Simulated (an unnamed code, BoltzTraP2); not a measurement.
**MnCl2 (Scacchite): deformation potentials from strained cells**

Wanted: volume and shear deformation potentials of MnCl2 (Scacchite), with elastic constants from the same runs. The cell was relaxed beforehand at this level; its volume lies 4.4 % over that of the starting entry.

Program: the unnamed code. Level of theory: DFT PBEsol, scalar-relativistic, plane waves, PAW. Results are calculated unless marked as measured.

The database entry behind the starting cell has ideal inner coordinates that were not refined, so it need not match the best structure at ambient conditions.

## 1. Set-up

Symmetry: R-3m, No. 166, trigonal system. Conventional cell: a = 3.635 Å, b = 3.635 Å, c = 18.755 Å, α = 90.00°, β = 90.00°, γ = 120.00°. Nearest to Mn lie 6 Cl at 2.51 Å. Nearest to Cl lie 3 Mn at 2.51 Å. Farther neighbours and most contacts between anions are not listed.

## 2. Tight relaxation

The runs that follow take small differences, which need a base closer to rest than an ordinary relaxation gives.

The input, input.yaml:

```yaml
crystal:
  lattice:
    - [1.8174838969, 1.049324996, 6.2517730018]
    - [-1.8174838969, 1.049324996, 6.2517730018]
    - [0.0, -2.0986494553, 6.2517730919]
  atoms:
    - { symbol: Mn, position: [1.0, 0.0, 0.0], spin: 4.76 }
    - { symbol: Cl, position: [0.2599423109, 0.2599423109, 0.2599423109], spin: 0.14 }
    - { symbol: Cl, position: [0.7400576891, 0.7400576891, 0.7400576891], spin: 0.14 }
kpoints:
  mp_grid: { grid: [9, 9, 9] }
hamiltonian:
  xc: pbesol
scf:
  occupations: { method: gaussian, width: 0.02 }
output:
  forces: true
  stress: true
  eigenvalues: true
  populations: true
magnetization:
  spin_polarized: true
relax:
  adjacent_minimum: "off"
  f_tol: 0.001
  max_steps: 60
  cell: { stress_tol: 0.01 }
```

Run with:

```console
$ dft run input.yaml --threads 2 --pin off --max-ram 5120MiB --backend cpu --events-out ev --progress --plain --runs-dir out
```

Numbers of over 12 decimals in the logs are rounded to 6 here.

The log of the run:

```text
[...]
atoms:
    - { symbol: Mn, position: [1.0, 5.551115123125783e-17, 0.0] }
    - { symbol: Cl, position: [0.2599423109, 0.2599423109, 0.2599423109] }
    - { symbol: Cl, position: [0.7400576891, 0.7400576891, 0.7400576891] }
--- Löwdin populations: 3 sites ---
  site symbol       q [e]    m [muB]
     0     Mn     13.8823     4.6215
     1     Cl      7.4806     0.1716
     2     Cl      7.4806     0.1716
  spilling = 0.005395 (of n_electrons = 29.000000)
[key lines of the parts left out:]
SCF converged after 8 iterations
Magnetization: 5.0000 μB (17.0000 up, 12.0000 down)
Free energy (F): -5993.342539 eV
Fermi energy:    5.220108 eV
P = ⅓ Tr σ = 0.0025 GPa (0.025 kbar)
```

Run time: 16 s. Hardware: 2 threads of Arm Neoverse V2, shared host; peak memory 0.5 GiB.

Little changed from the start: no atom moved by 0.005 Å and no cell edge by 0.1 %.

Numbers from this step:

* free energy: -5993.3425 eV
* magnetization: 5.000 μB
* absolute magnetization: 5.000 μB
* site moments: 4.331, 0.1233, 0.1233 μB
* pressure: 0.002549 GPa
* energy per atom: -1997.7808 eV
* volume per atom: 23.85 Å³
* gap by spin: 3.295, 3.492 eV
* VBM k: 0.4444, 0.4444, 0.4444
* CBM k: 0.1111, -0.4444, -0.4444
* gap on the ground-state mesh: 1.473 eV
* direct gap on the ground-state mesh: 1.546 eV

## 3. Curvature at the band edges

Central differences along 13 directions give the curvature at each extremum. Two step lengths are used, which the caption names.

input.yaml, the sections that differ from step 2:

```yaml
scf:
  occupations: { method: gaussian, width: 0.01 }
  n_extra_bands: 9
output:
  eigenvalues: true
  populations: true
  eigenstates:
    kpoints:
      - [0.0, -0.5, -0.5]
      - [0.002314092, -0.502314092, -0.5]
      - [0.001336042, -0.498663958, -0.502672083]
      - [0.007960005, -0.492039995, -0.492039995]
      - [0.002581035, -0.500691586, -0.501889448]
      - [0.000691586, -0.502581035, -0.498110552]
      - [0.007264884, -0.496007737, -0.494371427]
      - [-0.003992263, -0.507264884, -0.505628573]
      [... 151 more points cut here ...]
checkpoint:
  read: start.run
  write: ck
  compress: false
  write_wavefunctions: false
  write_every: 100000
# crystal, kpoints, hamiltonian, magnetization: as in step 2
# relax: removed
```

The log of the run:

```text
[...]
k-point 2 ↑: bands = [... 11 lower, 2.0679, 2.4261, 2.7847, 2.9628, 4.0064, 4.3206, 9.2566, 10.5678, ... 5 higher]
  k-point 84 ↓: bands = [... 11 lower, 2.2487, 6.3286, 6.4618, 6.7106, 7.3970, 7.5512, 10.1176, 10.4977, ... 5 higher]
--- Löwdin populations: 3 sites ---
  site symbol       q [e]    m [muB]
     0     Mn     13.8823     4.6215
     1     Cl      7.4806     0.1716
     2     Cl      7.4806     0.1716
  spilling = 0.005395 (of n_electrons = 29.000000)
[key lines of the parts left out:]
SCF converged after 2 iterations
Magnetization: 5.0000 μB (17.0000 up, 12.0000 down)
Free energy (F): -5993.342549 eV
Fermi energy:    5.220152 eV
```

The job ended after 11 s (2 threads; peak memory 0.47 GiB).

Numbers from this step:

* gap: 1.458 eV
* least direct gap at the extrema: 1.523 eV

Principal masses from central differences at 0.008 and 0.03 1/Å; none where several bands meet, where no mass tensor could be fitted or where the gap at the point is too small for a parabola. Band extrema:

```csv
band,point,k1,k2,k3,valleys in the zone,degeneracy,E - E_VBM (eV),direct gap there (eV),m1 (m_e),m2 (m_e),m3 (m_e),DOS mass of one valley (m_e),conductivity mass (m_e),non-parabolicity (1/eV)
conduction,F,0,-0.5,-0.5,3,1,1.458,1.523,0.75,2.49,5.73,2.2,1.57,-
valence,T,-0.5,-0.5,-0.5,1,2,0,1.866,-,-,-,-,-,-
valence,F,0,-0.5,-0.5,3,1,-0.0651,1.523,0.884,5.53,7.74,3.36,2.08,-
```

The refined gap is 1.458 eV, 15 meV under the value on the ground-state mesh, which misses an extremum.

## 4. Strained cell: uniform, +0.5 %

Uniform scaling of the cell gives the volume potentials and the stiffness against it.

The cell differs from the one that the last finished run ended in (a 6.595 → 6.628 Å, b 6.595 → 6.628 Å, c 6.595 → 6.628 Å).

The input, input.yaml:

```yaml
crystal:
  lattice:
    - [1.8265713164, 1.054571621, 6.2830318668]
    - [-1.8265713164, 1.054571621, 6.2830318668]
    - [0.0, -2.1091427026, 6.2830319574]
  atoms:
    - { symbol: Mn, position: [1.0, 0.0, 0.0], spin: 4.76 }
    - { symbol: Cl, position: [0.2599423109, 0.2599423109, 0.2599423109], spin: 0.14 }
    - { symbol: Cl, position: [0.7400576891, 0.7400576891, 0.7400576891], spin: 0.14 }
kpoints:
  mp_grid: { grid: [9, 9, 9] }
hamiltonian:
  xc: pbesol
scf:
  occupations: { method: gaussian, width: 0.01 }
  n_extra_bands: 7
output:
  forces: true
  stress: true
  eigenvalues: true
  populations: true
  eigenstates:
    kpoints: [[0.0, 0.5, 0.5], [0.5, 0.0, 0.5], [0.5, 0.5, 0.0], [0.5, 0.5, 0.5]]
  write_potential: true
  volumetric_format: npy
magnetization:
  spin_polarized: true
relax:
  adjacent_minimum: "off"
  f_tol: 0.002
  max_steps: 30
```

The log of the run:

```text
[...]
atoms:
    - { symbol: Mn, position: [1.0, 5.551115123125783e-17, -5.551115123125783e-17] }
    - { symbol: Cl, position: [0.260757, 0.260757, 0.260757] }
    - { symbol: Cl, position: [0.739243, 0.739243, 0.739243] }
--- Löwdin populations: 3 sites ---
  site symbol       q [e]    m [muB]
     0     Mn     13.8786     4.6260
     1     Cl      7.4830     0.1694
     2     Cl      7.4830     0.1694
  spilling = 0.005358 (of n_electrons = 29.000000)
[key lines of the parts left out:]
SCF converged after 6 iterations
Magnetization: 5.0000 μB (17.0000 up, 12.0000 down)
Free energy (F): -5993.341689 eV
Fermi energy:    5.068801 eV
P = ⅓ Tr σ = -0.2547 GPa (-2.547 kbar)
```

Wall time 25 s (2 threads); peak memory 0.5 GiB.

The steps of the relaxation:

| step | energy less that of the first step (eV) | largest force component (eV/Å) |
| --- | --- | --- |
| 1 | 0.0000 | 0.1010 |
| 2 | -0.0015 | 0.0103 |
| 3 | -0.0016 | 0.0000 |

Forces are held to the 12 operations that the run works with; a distortion that breaks them can't arise in this run.

The atoms that moved most (Å):

| atom | dx | dy | dz | length |
| --- | --- | --- | --- | --- |
| Cl3 | 0.000 | 0.000 | -0.015 | 0.015 |
| Cl2 | 0.000 | 0.000 | 0.015 | 0.015 |

Final coordinates:

```cif
data_structure
_symmetry_space_group_name_H-M 'P 1'
_symmetry_Int_Tables_number 1
_cell_length_a 6.6276
_cell_length_b 6.6276
_cell_length_c 6.6276
_cell_angle_alpha 31.996
_cell_angle_beta 31.996
_cell_angle_gamma 31.996
_cell_volume 72.62
loop_
_atom_site_label
_atom_site_type_symbol
_atom_site_fract_x
_atom_site_fract_y
_atom_site_fract_z
_atom_site_occupancy
Mn1 Mn 0.00000 0.00000 0.00000 1
Cl2 Cl 0.26076 0.26076 0.26076 1
Cl3 Cl 0.73924 0.73924 0.73924 1
```

From the run's Fermi level; bands 1 to 29 are filled; both spin channels merged, filled and empty levels each in order. Levels at the listed points:

| k1 | k2 | k3 | band 27 (eV) | band 28 (eV) | band 29 (eV) | band 30 (eV) | band 31 (eV) | band 32 (eV) |
| --- | --- | --- | --- | --- | --- | --- | --- | --- |
| 0 | 0.5 | 0.5 | -2.502 | -0.8535 | -0.8231 | 0.7427 | 1.698 | 1.724 |
| 0.5 | 0 | 0.5 | -2.502 | -0.8535 | -0.8231 | 0.7427 | 1.698 | 1.724 |
| 0.5 | 0.5 | 0 | -2.502 | -0.8535 | -0.8231 | 0.7427 | 1.698 | 1.724 |
| 0.5 | 0.5 | 0.5 | -2.436 | -0.7551 | -0.7551 | 1.123 | 1.123 | 1.402 |

The pressure is -0.25 GPa.

## 5. Strained cell: uniform, -0.5 %

The opposite sign, so that central differences cancel the even orders.

The cell differs from the one that the last finished run ended in (a 6.628 → 6.562 Å, b 6.628 → 6.562 Å, c 6.628 → 6.562 Å).

input.yaml: that of step 4 with these lines changed.

```diff
@@ -2,5 +2,5 @@
   lattice:
-    - [1.8265713164, 1.054571621, 6.2830318668]
-    - [-1.8265713164, 1.054571621, 6.2830318668]
-    - [0.0, -2.1091427026, 6.2830319574]
+    - [1.8083964774, 1.044078371, 6.2205141368]
+    - [-1.8083964774, 1.044078371, 6.2205141368]
+    - [0.0, -2.088156208, 6.2205142264]
   atoms:
```

The log of the run:

```text
[...]
Crystal: 3 atoms, lattice volume = 70.470 Å³
Basis set: ecut = 420 eV, 1371 PW (Γ), FFT grids on a1−a2, a2, −a2+a3, exchange–correlation on 50×90×50 points (8 copies of the dense FFT grid, shifted against one another)
Bands: 22, of which v1, the nominal top of the filled ones, is band 15 counted from 1 (14 counted from 0)
[...]
atoms:
    - { symbol: Mn, position: [1.0, 5.551115123125783e-17, -5.551115123125783e-17] }
    - { symbol: Cl, position: [0.259136, 0.259136, 0.259136] }
    - { symbol: Cl, position: [0.740864, 0.740864, 0.740864] }
--- Löwdin populations: 3 sites ---
  site symbol       q [e]    m [muB]
     0     Mn     13.8861     4.6168
     1     Cl      7.4782     0.1739
     2     Cl      7.4782     0.1739
  spilling = 0.005434 (of n_electrons = 29.000000)
[key lines of the parts left out:]
SCF converged after 5 iterations
Magnetization: 5.0000 μB (17.0000 up, 12.0000 down)
Free energy (F): -5993.341580 eV
Fermi energy:    5.374478 eV
P = ⅓ Tr σ = 0.2842 GPa (2.842 kbar)
```

Wall time 27 s (2 threads); peak memory 0.49 GiB.

The steps of the relaxation:

| step | energy less that of the first step (eV) | largest force component (eV/Å) |
| --- | --- | --- |
| 1 | 0.0000 | 0.1043 |
| 2 | -0.0016 | 0.0036 |
| 3 | -0.0016 | 0.0036 |
| 4 | -0.0016 | 0.0000 |

Forces are held to the 12 operations that the run works with; a distortion that breaks them can't arise in this run.

The atoms that moved most (Å):

| atom | dx | dy | dz | length |
| --- | --- | --- | --- | --- |
| Cl3 | 0.000 | 0.000 | 0.015 | 0.015 |
| Cl2 | 0.000 | 0.000 | -0.015 | 0.015 |

Final coordinates:

```xyz
3
Lattice="1.8084 1.0441 6.2205 -1.8084 1.0441 6.2205 0.0000 -2.0882 6.2205" Properties=species:S:1:pos:R:3 pbc="T T T"
Mn    1.8084    1.0441    6.2205
Cl    0.0000    0.0000    4.8359
Cl    0.0000    0.0000   13.8257
```

From the run's Fermi level; bands 1 to 29 are filled; both spin channels merged, filled and empty levels each in order. Levels at the listed points:

```
 k1   k2   k3  band 27 (eV)  band 28 (eV)  band 29 (eV)  band 30 (eV)  band 31 (eV)  band 32 (eV)
  0  0.5  0.5        -2.443       -0.7775        -0.774        0.7018          1.74         1.788
0.5    0  0.5        -2.443       -0.7775        -0.774        0.7018          1.74         1.788
0.5  0.5    0        -2.443       -0.7775        -0.774        0.7018          1.74         1.788
0.5  0.5  0.5         -2.42       -0.7155       -0.7155         1.138         1.138         1.398
```

The pressure is 0.28 GPa.

## 6. Strained cell: along x, +0.5 %

A stretch along x gives the potentials and stresses for that axis.

input.yaml: that of step 5 with these lines changed.

```diff
@@ -2,5 +2,5 @@
   lattice:
-    - [1.8083964774, 1.044078371, 6.2205141368]
-    - [-1.8083964774, 1.044078371, 6.2205141368]
-    - [0.0, -2.088156208, 6.2205142264]
+    - [1.8265713164, 1.049324996, 6.2517730018]
+    - [-1.8265713164, 1.049324996, 6.2517730018]
+    - [0.0, -2.0986494553, 6.2517730919]
   atoms:
```

The log of the run:

```text
[...]
Crystal: 3 atoms, lattice volume = 71.895 Å³
Basis set: ecut = 420 eV, 1379 PW (Γ), FFT grids on a1−a2, a2, −a2+a3, exchange–correlation on 50×90×50 points (8 copies of the dense FFT grid, shifted against one another)
Bands: 22, of which v1, the nominal top of the filled ones, is band 15 counted from 1 (14 counted from 0)
[...]
atoms:
    - { symbol: Mn, position: [1.0, 5.551115123125783e-17, -5.551115123125783e-17] }
    - { symbol: Cl, position: [0.260252, 0.260252, 0.260023] }
    - { symbol: Cl, position: [0.739748, 0.739748, 0.739977] }
--- Löwdin populations: 3 sites ---
  site symbol       q [e]    m [muB]
     0     Mn     13.8805     4.6237
     1     Cl      7.4818     0.1705
     2     Cl      7.4818     0.1705
  spilling = 0.005377 (of n_electrons = 29.000000)
[key lines of the parts left out:]
SCF converged after 5 iterations
Magnetization: 5.0000 μB (17.0000 up, 12.0000 down)
Free energy (F): -5993.342226 eV
Fermi energy:    5.172173 eV
P = ⅓ Tr σ = -0.1206 GPa (-1.206 kbar)
```

Elapsed: 59 s, on 2 threads; peak memory 0.72 GiB.

Hardly anything moved in the relaxation; the energy changed by under 0.2 meV an atom.

From the run's Fermi level; bands 1 to 29 are filled; both spin channels merged, filled and empty levels each in order. Levels at the listed points:

```csv
k1,k2,k3,band 27 (eV),band 28 (eV),band 29 (eV),band 30 (eV),band 31 (eV),band 32 (eV)
0,0.5,0.5,-2.49,-0.8409,-0.8071,0.7285,1.704,1.739
0.5,0,0.5,-2.49,-0.8409,-0.8071,0.7285,1.704,1.739
0.5,0.5,0,-2.486,-0.8249,-0.8183,0.733,1.708,1.74
0.5,0.5,0.5,-2.433,-0.7519,-0.7411,1.118,1.132,1.399
```

## 7. Strained cell: along x, -0.5 %

The opposite sign, so that central differences cancel the even orders.

input.yaml: that of step 6 with these lines changed.

```diff
@@ -2,4 +2,4 @@
   lattice:
-    - [1.8265713164, 1.049324996, 6.2517730018]
-    - [-1.8265713164, 1.049324996, 6.2517730018]
+    - [1.8083964774, 1.049324996, 6.2517730018]
+    - [-1.8083964774, 1.049324996, 6.2517730018]
     - [0.0, -2.0986494553, 6.2517730919]
```

The log of the run:

```text
[...]
Crystal: 3 atoms, lattice volume = 71.180 Å³
Basis set: ecut = 420 eV, 1371 PW (Γ), FFT grids on a1−a2, a2, −a2+a3, exchange–correlation on 50×90×50 points (8 copies of the dense FFT grid, shifted against one another)
Bands: 22, of which v1, the nominal top of the filled ones, is band 15 counted from 1 (14 counted from 0)
[...]
atoms:
    - { symbol: Mn, position: [1.0, 1.1102230246251565e-16, 0.0] }
    - { symbol: Cl, position: [0.259660, 0.259660, 0.259808] }
    - { symbol: Cl, position: [0.740340, 0.740340, 0.740192] }
--- Löwdin populations: 3 sites ---
  site symbol       q [e]    m [muB]
     0     Mn     13.8841     4.6192
     1     Cl      7.4794     0.1727
     2     Cl      7.4794     0.1727
  spilling = 0.005414 (of n_electrons = 29.000000)
[key lines of the parts left out:]
SCF converged after 2 iterations
Magnetization: 5.0000 μB (17.0000 up, 12.0000 down)
Free energy (F): -5993.342201 eV
Fermi energy:    5.271645 eV
P = ⅓ Tr σ = 0.1302 GPa (1.302 kbar)
```

It took 53 s on 2 threads; peak memory 0.72 GiB; 1.7 min of CPU time.

Hardly anything moved in the relaxation; the energy changed by under 0.2 meV an atom.

From the run's Fermi level; bands 1 to 29 are filled; both spin channels merged, filled and empty levels each in order. Levels at the listed points:

```csv
k1,k2,k3,band 27 (eV),band 28 (eV),band 29 (eV),band 30 (eV),band 31 (eV),band 32 (eV)
0,0.5,0.5,-2.457,-0.8033,-0.7846,0.7136,1.728,1.773
0.5,0,0.5,-2.457,-0.8033,-0.7846,0.7136,1.728,1.773
0.5,0.5,0,-2.462,-0.8069,-0.7859,0.7089,1.726,1.768
0.5,0.5,0.5,-2.426,-0.7337,-0.7221,1.125,1.14,1.399
```

(Part 1 of 2 ends here.)

[Launcher and loader lines and one remark on files are left out of these logs.]

[Logs are printed without paths, hosts, clocks, repeated set-up lines and the standing remarks that a program may print on its own settings, such as how far it seeks lower states.]

[Hosts, paths, dates, database ids (printed as entryN), source tags and the programs' standing remarks are cut or masked in the printed files.]
